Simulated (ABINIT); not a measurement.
# Quasiparticle gap of CsBr (Pm-3m) in ABINIT, part 2 of 2

How does a plane-wave GW calculation on CsBr (Pm-3m) run from the first input to the gap?

ABINIT 10.8.3; PBE and many-body steps on it, plane waves. Known limits of the many-body steps: not at the basis limit; screening head approximate; coarse k mesh.

So far. Step 2 (Ground state): The gap is direct, at Γ. Step 3 (Bands along the symmetry lines): The gap is 4.346 eV, as in the run before at this level.

The database entry behind the starting cell differs from later determinations by our own check (0.1 to 0.3 % short, probably kX units), so it need not match the best structure at ambient conditions.

## 4. Empty states on the mesh, 2×2×2 mesh, 100 bands

Level of this step: DFT, PBE with spin-orbit coupling, plane waves, norm-conserving pseudopotentials (ABINIT).

The sums over transitions need many empty states on a uniform mesh; this step solves for them.

Input file run.abi:

```
acell 3*1.0 Angstrom
rprim 
  4.286000000000 0.000000000000 0.000000000000
  0.000000000000 4.286000000000 0.000000000000
  0.000000000000 0.000000000000 4.286000000000
ntypat 2
znucl 55 35
natom 2
typat 1 2
xred 
  0.000000000000 0.000000000000 0.000000000000
  0.500000000000 0.500000000000 0.500000000000
pp_dirpath "pseudos"
pseudos "Cs.upf, Br.upf"
ecut 19
nspinor 2
ngkpt 2 2 2
nshiftk 1
shiftk 0 0 0
kptopt 1
chksymbreak 0
iscf -2
irdden 1
istwfk *1
nband 100
nbdbuf 8
tolwfr 1e-09
nstep 60
prtvol 0
indata_prefix "in"
outdata_prefix "out"
tmpdata_prefix "tmp"
```

On the command line:

```sh
OMP_NUM_THREADS=1 mpirun -n 4 abinit run.abi > log
```

Numbers of over 12 decimals in the logs are rounded to 6 here.

The log of the run:

```text
.Version 10.8.3 of ABINIT. v10.8.2 released Aug 2026.

 Symmetries : space group Pm -3 m (#221); Bravais cP (primitive cubic)
[... echo of the input left out ...]
== DATASET  1 ==================================================================
-   mpi_nproc: 4, omp_nthreads: 1 (-1 if OMP is not activated)

--- !DatasetInfo
iteration_state: {dtset: 1, }
dimensions: {natom: 2, nkpt: 4, mband: 100, nsppol: 1, nspinor: 2, nspden: 1, mpw: 2176, }
cutoff_energies: {ecut:  19.0, pawecutdg:  -1.0, }
electrons: {nelect:   1.60000000E+01, charge:   0.00000000E+00, occopt:   1.00000000E+00, tsmear:   1.00000000E-02, }

 Real(R)+Recip(G) space primitive vectors, cartesian coordinates (Bohr,Bohr^-1):
 R(1)=  8.0993662  0.0000000  0.0000000  G(1)=  0.1234665  0.0000000  0.0000000
 R(2)=  0.0000000  8.0993662  0.0000000  G(2)=  0.0000000  0.1234665  0.0000000
 R(3)=  0.0000000  0.0000000  8.0993662  G(3)=  0.0000000  0.0000000  0.1234665
 Unit cell volume ucvol=  5.3131625E+02 bohr^3
 Angles (23,13,12)=  9.00000000E+01  9.00000000E+01  9.00000000E+01 degrees

 getcut: wavevector=  0.0000  0.0000  0.0000  ngfft=  32  32  32
         ecut(hartree)=     19.000   => boxcut(ratio)=   2.01352

--- Pseudopotential description ------------------------------------------------
- Cs Generated using ONCVPSP code by D. R. Hamann
- 55.00000   9.00000  180418                  znucl, zion, pspdat
12 -101130 3 -1 2414                          pspcod,pspxc,lmax,lloc,mmax
     nproj     2     4     4     2
     spin-orbit psp
        nprojso     4     4     4
  pspatm : epsatm=   22.81320947
         --- l  ekb(1:nproj) -->
             0    0.755064    6.175688
             1    6.245935    0.791463    0.024011    0.000130
             2    3.752012    0.910315    0.004014    0.000066
             3   -9.261955   -2.551545
  spin-orbit 1   -0.603740    0.408837    0.110243   -0.002269
  spin-orbit 2    0.149627   -0.067521    0.022360   -0.001784
  spin-orbit 3    0.009363    0.004775   -0.000201   -0.000044
 pspatm: atomic psp has been read  and splines computed

- Br Generated using ONCVPSP code by D. R. Hamann
- 35.00000   7.00000  180423                  znucl, zion, pspdat
12 -101130 2 -1 1110                          pspcod,pspxc,lmax,lloc,mmax
     nproj     2     3     3     0
     spin-orbit psp
        nprojso     4     4     0
  pspatm : epsatm=   11.65225461
         --- l  ekb(1:nproj) -->
             0    0.878030    8.455347
             1    5.296960    0.884184    0.010490
             2    2.601663    0.386433    0.000588
  spin-orbit 1    0.408712   -0.253934    0.061012   -0.000372
  spin-orbit 2    0.108928   -0.011508    0.005488   -0.000068
 pspatm: atomic psp has been read  and splines computed

--------------------------------------------------------------------------------

================================================================================
 prteigrs : about to open file out_EIG
 Non-SCF case, kpt    1 (  0.00000  0.00000  0.00000), residuals and eigenvalues=
  2.54E-10  7.22E-10  3.48E-10  5.76E-10  4.69E-10  9.23E-10  2.37E-10  4.52E-10
  6.84E-10  9.73E-10  2.85E-10  5.26E-10  1.86E-10  2.04E-10  4.49E-10  9.16E-10
  2.17E-10  7.97E-10  1.29E-10  1.98E-10  6.39E-10  8.43E-10  1.38E-10  2.10E-10
[...]
5.51E-07  5.22E-06  1.00E-05  1.42E-05
 -6.7485E-01 -6.7485E-01 -4.0402E-01 -4.0402E-01 -2.2502E-01 -2.2502E-01
 -1.6456E-01 -1.6456E-01 -1.6456E-01 -1.6456E-01  3.6634E-02  3.6634E-02
  5.7023E-02  5.7023E-02  5.7023E-02  5.7023E-02  2.1675E-01  2.1675E-01
[...]
1.1812E+00  1.1812E+00  1.2034E+00  1.2034E+00  1.2034E+00  1.2034E+00
  1.2371E+00  1.2371E+00  1.2371E+00  1.2371E+00  1.2395E+00  1.2395E+00
  1.3293E+00  1.3293E+00  1.3295E+00  1.3335E+00
 prteigrs : prtvol=0 or 1, do not print more k-points.

--- !ResultsGS
iteration_state: {dtset: 1, }
comment   : Summary of ground state results
lattice_vectors:
- [  8.0993662,   0.0000000,   0.0000000, ]
- [  0.0000000,   8.0993662,   0.0000000, ]
- [  0.0000000,   0.0000000,   8.0993662, ]
lattice_lengths: [   8.09937,    8.09937,    8.09937, ]
lattice_angles: [ 90.000,  90.000,  90.000, ] # degrees, (23, 13, 12)
lattice_volume:   5.3131625E+02
convergence: {deltae:  0.000E+00, res2:  0.000E+00, residm:  9.968E-10, diffor:  0.000E+00, }
etotal    :  -3.92560438E+01
entropy   :   0.00000000E+00
fermie    :   5.70226678E-02
cartesian_stress_tensor: null
pressure_GPa: null
xred      :
- [  0.0000E+00,   0.0000E+00,   0.0000E+00, Cs]
- [  5.0000E-01,   5.0000E-01,   5.0000E-01, Br]
cartesian_forces: null
force_length_stats: {min: null, max: null, mean: null, }

 Integrated electronic density in atomic spheres:
 ------------------------------------------------
 Atom  Sphere_radius  Integrated_density
    1        2.00000          4.53615299
    2        2.00000          4.27370256
================================================================================

 ----iterations are completed or convergence reached----

 Mean square residual over all n,k,spin=   51.355E-11; max=  99.681E-11
 reduced coordinates (array xred) for    2 atoms
       0.000000000000      0.000000000000      0.000000000000
       0.500000000000      0.500000000000      0.500000000000

 cartesian coordinates (angstrom) at end:
    1      0.000000     0.000000     0.000000
    2      2.143000     2.143000     2.143000
 length scales=  1.889726125908  1.889726125908  1.889726125908 bohr
              =  1.000000000000  1.000000000000  1.000000000000 angstroms
 prteigrs : about to open file out_EIG
 Eigenvalues (hartree) for nkpt=   4  k points:
 kpt#   1, nband=100, wtk=  0.12500, kpt=  0.0000  0.0000  0.0000 (reduced coord)
[...]
1.06840    1.06840    1.12032    1.12032    1.18117    1.18117    1.20342    1.20342
   1.20342    1.20342    1.23711    1.23711    1.23711    1.23711    1.23950    1.23950
   1.32929    1.32931    1.32950    1.33347
 prteigrs : prtvol=0 or 1, do not print more k-points.

== END DATASET(S) ==============================================================
================================================================================

 -outvars: echo values of variables after computation  --------
            nband         100
             nkpt           4
          spgroup         221
 [... the other variables as echoed above ...]

 Calculation completed.
```

Wall time 18 s (4 MPI ranks of Arm Neoverse V2, shared host); peak memory 0.29 GiB.

This step gave:

```yaml
gap: 4.346 eV
k_of_the_valence_top: 0, 0, 0
k_of_the_conduction_bottom: 0, 0, 0
least_direct_gap: 4.346 eV
k_points_computed: 4
lowest_point_of_the_top_converged_band_above_the_valence_top: 29.05 eV
```

On this mesh the gap is 4.346 eV.

## 5. Screening, 2×2×2 mesh, 92 bands, screening to 98 eV

The RPA dielectric matrix is built and inverted for each q.

This step: RPA screening on PBE with spin-orbit coupling, plane waves, norm-conserving pseudopotentials.

run.abi, as its differences from that of step 4:

```diff
@@ -21,10 +21,11 @@
 chksymbreak 0
-iscf -2
-irdden 1
 istwfk *1
-nband 100
-nbdbuf 8
-tolwfr 1e-09
-nstep 60
-prtvol 0
+occopt 1
+irdwfk 1
+optdriver 3
+nband 92
+ecuteps 3.6
+inclvkb 0
+awtr 1
+symchi 1
 indata_prefix "in"
```

The log of the run:

```text
.Version 10.8.3 of ABINIT. v10.8.2 released Aug 2026.

 Symmetries : space group Pm -3 m (#221); Bravais cP (primitive cubic)
[... echo of the input left out ...]
== DATASET  1 ==================================================================
-   mpi_nproc: 4, omp_nthreads: 1 (-1 if OMP is not activated)

--- !DatasetInfo
iteration_state: {dtset: 1, }
dimensions: {natom: 2, nkpt: 4, mband: 92, nsppol: 1, nspinor: 2, nspden: 1, mpw: 2176, }
cutoff_energies: {ecut:  19.0, pawecutdg:  -1.0, }
electrons: {nelect:   1.60000000E+01, charge:   0.00000000E+00, occopt:   1.00000000E+00, tsmear:   1.00000000E-02, }

 SCREENING: Calculation of the susceptibility and dielectric matrices

 Based on a program developped by R.W. Godby, V. Olevano, G. Onida, and L. Reining.
 Incorporated in ABINIT by V. Olevano, G.-M. Rignanese, and M. Torrent.
.Using double precision arithmetic ; gwpc =  8

[... cell and pseudopotentials left out ...]
--------------------------------------------------------------------------------

 ==== K-mesh for the wavefunctions ====
 Number of points in the irreducible wedge :     4
[... list of points left out ...]
 Together with 48 symmetry operations and time-reversal symmetry
 yields     8 points in the full Brillouin Zone.

 ==== Q-mesh for the screening function ====
 Number of points in the irreducible wedge :     4
[... list of points left out ...]
 Together with 48 symmetry operations and time-reversal symmetry
 yields     8 points in the full Brillouin Zone.

 setmesh: FFT mesh size selected  =    24x   24x   24
          total number of points  =        13824

 vcoul_init : cutoff-mode = AUXILIARY_FUNCTION
 q-points for optical limit:   1
     1)      0.000010    0.000020    0.000030

- screening: taking advantage of time-reversal symmetry
- Maximum band index for partially occupied states nbvw = 16
- Remaining bands to be divided among processors   nbcw = 76
- Number of bands treated by each node ~19

 Number of electrons calculated from density =   16.0000; Expected =   16.0000
 average of density, n =  0.030114
 r_s =    1.9940
 omega_plasma =   16.7394 [eV]

 calculating chi0 at frequencies [eV] :
  1    0.000000E+00    0.000000E+00
  2    0.000000E+00    1.673937E+01

--------------------------------------------------------------------------------
  q-point number  1        q = ( 0.000000, 0.000000, 0.000000) [r.l.u.]
--------------------------------------------------------------------------------
[... chi0 elements left out ...]
 For q-point:  0.000010 0.000020 0.000030
  dielectric constant =   3.2229
  dielectric constant without local fields =   3.7619

  Average fulfillment of the sum rule on Im[epsilon] for q-point    1 :     62.31  [%]
[... wings left out ...]
  q-point number  2        q = ( 0.500000, 0.000000, 0.000000) [r.l.u.]
--------------------------------------------------------------------------------
[... chi0 elements left out ...]
  Average fulfillment of the sum rule on Im[epsilon] for q-point    2 :     77.98  [%]

 [... 2 further q-points ...]
```

It took 5.4 s on 4 MPI ranks; peak memory 0.54 GiB; 21 s of CPU time.

This step gave:

```
ε∞ with local fields, on this mesh, along the program's q direction : 3.223
the same without local fields                                       : 3.762
plasma frequency                                                    : 16.74 eV
plane waves in the screening matrix                                 : 171
```

Local fields lower ε∞ by 14 %. On a Γ-centred mesh this coarse the value itself is usually too large, while a short band sum pulls it down.

## 6. Self-energy, 2×2×2 mesh, 92 bands, screening to 98 eV

The self-energy is evaluated for the states that the input lists, and the levels follow from it, in one-shot runs by the linearised quasiparticle equation.

This step: G0W0 on PBE with spin-orbit coupling, plane waves, norm-conserving pseudopotentials.

run.abi, as its differences from that of step 5:

```diff
@@ -24,8 +24,15 @@
 irdwfk 1
-optdriver 3
+optdriver 4
 nband 92
+gwcalctyp 0
+ecutsigx 19
+symsigma 0
+nkptgw 1
+kptgw 
+  0.0000000000 0.0000000000 0.0000000000
+bdgw 
+  13 22
 ecuteps 3.6
-inclvkb 0
-awtr 1
-symchi 1
+irdscr 1
+ppmodel 1
 indata_prefix "in"
```

The log of the run:

```text
.Version 10.8.3 of ABINIT. v10.8.2 released Aug 2026.

 Symmetries : space group Pm -3 m (#221); Bravais cP (primitive cubic)
[... echo of the input left out ...]
== DATASET  1 ==================================================================
-   mpi_nproc: 4, omp_nthreads: 1 (-1 if OMP is not activated)

--- !DatasetInfo
iteration_state: {dtset: 1, }
dimensions: {natom: 2, nkpt: 4, mband: 92, nsppol: 1, nspinor: 2, nspden: 1, mpw: 2176, }
cutoff_energies: {ecut:  19.0, pawecutdg:  -1.0, }
electrons: {nelect:   1.60000000E+01, charge:   0.00000000E+00, occopt:   1.00000000E+00, tsmear:   1.00000000E-02, }

 SIGMA: Calculation of the GW corrections

 Based on a program developped by R.W. Godby, V. Olevano, G. Onida, and L. Reining.
 Incorporated in ABINIT by V. Olevano, G.-M. Rignanese, and M. Torrent.
.Using double precision arithmetic ; gwpc =  8

[... cell and pseudopotentials left out ...]
--------------------------------------------------------------------------------

 ==== K-mesh for the wavefunctions ====
 Number of points in the irreducible wedge :     4
[... list of points left out ...]
 Together with 48 symmetry operations and time-reversal symmetry
 yields     8 points in the full Brillouin Zone.

 ==== Q-mesh for screening function ====
 Number of points in the irreducible wedge :     4
[... list of points left out ...]
 Together with 48 symmetry operations and time-reversal symmetry
 yields     8 points in the full Brillouin Zone.

 vcoul_init : cutoff-mode = AUXILIARY_FUNCTION
 q-points for optical limit:   1
     1)      0.000010    0.000020    0.000030
 setmesh: FFT mesh size selected  =    32x   32x   32
          total number of points  =        32768

 Number of electrons calculated from density =   16.0000; Expected =   16.0000
 average of density, n =  0.030114
 r_s =    1.9940
 omega_plasma =   16.7394 [eV]

 === KS Band Gaps ===
  >>>> For spin  1
   Minimum direct gap =   4.3465 [eV], located at k-point      :   0.0000  0.0000  0.0000
   Fundamental gap    =   4.3465 [eV], Top of valence bands at :   0.0000  0.0000  0.0000
                                       Bottom of conduction at :   0.0000  0.0000  0.0000
 SIGMA fundamental parameters:
 PLASMON POLE MODEL  1
 number of plane-waves for SigmaX                 2103
 number of plane-waves for SigmaC and W            171
 number of plane-waves for wavefunctions          2103
 number of bands                                    92
 number of independent spin polarizations            1
 number of spinorial components                      2
 number of k-points in IBZ                           4
 number of q-points in IBZ                           4
 number of symmetry operations                      48
 number of k-points in BZ                            8
 number of q-points in BZ                            8
 number of frequencies for dSigma/dE                 9
 frequency step for dSigma/dE [eV]                0.25
 number of omega for Sigma on real axis              0
 max omega for Sigma on real axis  [eV]           0.00
 zcut for avoiding poles [eV]                     0.10

 EPSILON^-1 parameters (SCR file):
 dimension of the eps^-1 matrix on file            171
 dimension of the eps^-1 matrix used               171
 number of plane-waves for wavefunctions          2103
 number of bands                                    92
 number of q-points in IBZ                           4
 number of frequencies                               2
 number of real frequencies                          1
 number of imag frequencies                          1

 matrix elements of self-energy operator (all in [eV])

 Perturbative Calculation

--- !SelfEnergy_ee
iteration_state: {dtset: 1, }
kpoint     : [   0.000,    0.000,    0.000, ]
spin       : 1
KS_gap     :    4.347
QP_gap     :    6.120
Delta_QP_KS:    1.773
data: !SigmaeeData |
     Band     E0 <VxcDFT>   SigX SigC(E0)      Z dSigC/dE  Sig(E)    E-E0       E
       13   1.552 -12.763 -16.285   2.507   0.816  -0.225 -13.591  -0.828   0.724
       14   1.552 -12.763 -16.315   2.512   0.816  -0.225 -13.612  -0.849   0.703
       15   1.552 -12.763 -16.313   2.512   0.816  -0.225 -13.610  -0.847   0.705
       16   1.552 -12.763 -16.315   2.513   0.816  -0.225 -13.611  -0.848   0.704
       17   5.898  -7.230  -3.149  -2.993   0.851  -0.176  -6.304   0.926   6.824
       18   5.898  -7.230  -3.149  -2.993   0.851  -0.176  -6.305   0.926   6.824
       19   6.296  -7.279  -3.264  -2.868   0.845  -0.184  -6.310   0.970   7.265
       20   6.296  -7.279  -3.264  -2.868   0.845  -0.184  -6.310   0.969   7.265
       21   6.296  -7.279  -3.264  -2.868   0.845  -0.184  -6.310   0.970   7.265
       22   6.296  -7.279  -3.264  -2.868   0.845  -0.184  -6.310   0.970   7.265

== END DATASET(S) ==============================================================
================================================================================

 -outvars: echo values of variables after computation  --------
           etotal      0.0000000000E+00
            nband          92
             nkpt           4
          spgroup         221
 [... the other variables as echoed above ...]

 Calculation completed.
```

The job ended after 7.6 s (4 MPI ranks; peak memory 0.49 GiB).

Numbers from this step:

```yaml
g0w0_gap_on_the_points_computed: 6.1 eV
starting_gap_on_the_mesh: 4.346 eV
k_of_the_valence_top: 0, 0, 0
k_of_the_conduction_bottom: 0, 0, 0
z_at_the_valence_top: 0.816
z_at_the_conduction_bottom: 0.851
least_direct_g0w0_gap_on_the_computed_points: 6.1 eV
```

The gap on the mesh goes from 4.35 eV to 6.10 eV, a correction of +1.75 eV.

Limits: finite bands, cutoff and mesh; screening head approximate; coarse k mesh. v1 is the top filled band, c1 the lowest empty one. The levels before and after the correction (eV, zero at the valence-band top of each column):

```csv
,conduction bottom,valence top
Kohn-Sham,4.35,0.00
G0W0,6.10,0.00
```

```csv
,level,energy (eV)
Kohn-Sham,Γ v4,0.000
Kohn-Sham,Γ v3-v1,0.000
Kohn-Sham,Γ c1-c2,4.346
Kohn-Sham,Γ c3-c6,4.744
G0W0,Γ v4,0.000
G0W0,Γ v3-v1,-0.021
G0W0,Γ c1-c2,6.100
G0W0,Γ c3-c6,6.541
```

## 7. Where the time went

Times are wall times on 4 MPI ranks of Arm Neoverse V2, shared host, good to a factor of about two.

```
                          step   time  share  memory (GiB)
                  ground state   14 s   21 %          0.28
bands along the symmetry lines   23 s   34 %           0.3
      empty states on the mesh   18 s   27 %          0.29
                     screening  5.4 s    8 %          0.54
                   self-energy  7.6 s   11 %          0.49
```

## 8. Outcome

| Property | Result |
| --- | --- |
| PBE gap | 4.35 eV, direct |
| G0W0 gap on the mesh | 6.10 eV |
| GW settings | 2×2×2 mesh, 92 bands, screening to 98 eV, Godby-Needs plasmon pole |
| known limits | not at the basis limit; screening head approximate; coarse k mesh |

**Reading.** G0W0 moves the gap on the mesh from 4.35 eV to 6.10 eV (+1.75 eV), with Z of 0.82 and 0.85 at the edges. Local fields lower the RPA ε∞ on this mesh from 3.76 to 3.22; a Γ-centred mesh this coarse tends to raise both, most where the direct gap is narrow, while a short band sum lowers them. Only 1 of the mesh's irreducible points was corrected, so a valley elsewhere could overtake. Bands and cutoff are finite, so the gap is not at the basis limit. The miss can reach some tenths of an eV and take either sign; the mesh is an error of its own. In the G0W0 run levels were corrected at 1 k point alone, so a gap called «on the mesh» is the least over those, and an edge elsewhere would be missed. The 2×2×2 mesh is coarse for this cell, which bears on the long-range parts of exchange and screening. The long-wavelength limit of the screening leaves out the non-local commutator, which shifts ε∞.

[Paths, hosts, dates, memory and timing lines, banners, echoed tables and standing remarks are left out of the program output.]

[Logs are printed without paths, hosts, clocks, repeated set-up lines and the standing remarks that a program may print on its own settings, such as how far it seeks lower states.]

[Runs of the session that timed out or met a known fault of the program may be left out.]

[Hosts, paths, dates, database ids (printed as entryN), source tags and the programs' standing remarks are cut or masked in the printed files.]

[G0W0 gaps are taken among the corrected bands and points alone; a level outside them can change the order at an edge.]

[Where the unnamed code stands beside ABINIT at settings called matched, ABINIT's density can come from a denser mesh and the files from another edition; pairs whose starting gaps differed by over 0.03 eV were left out, so agreement reads better than it is.]
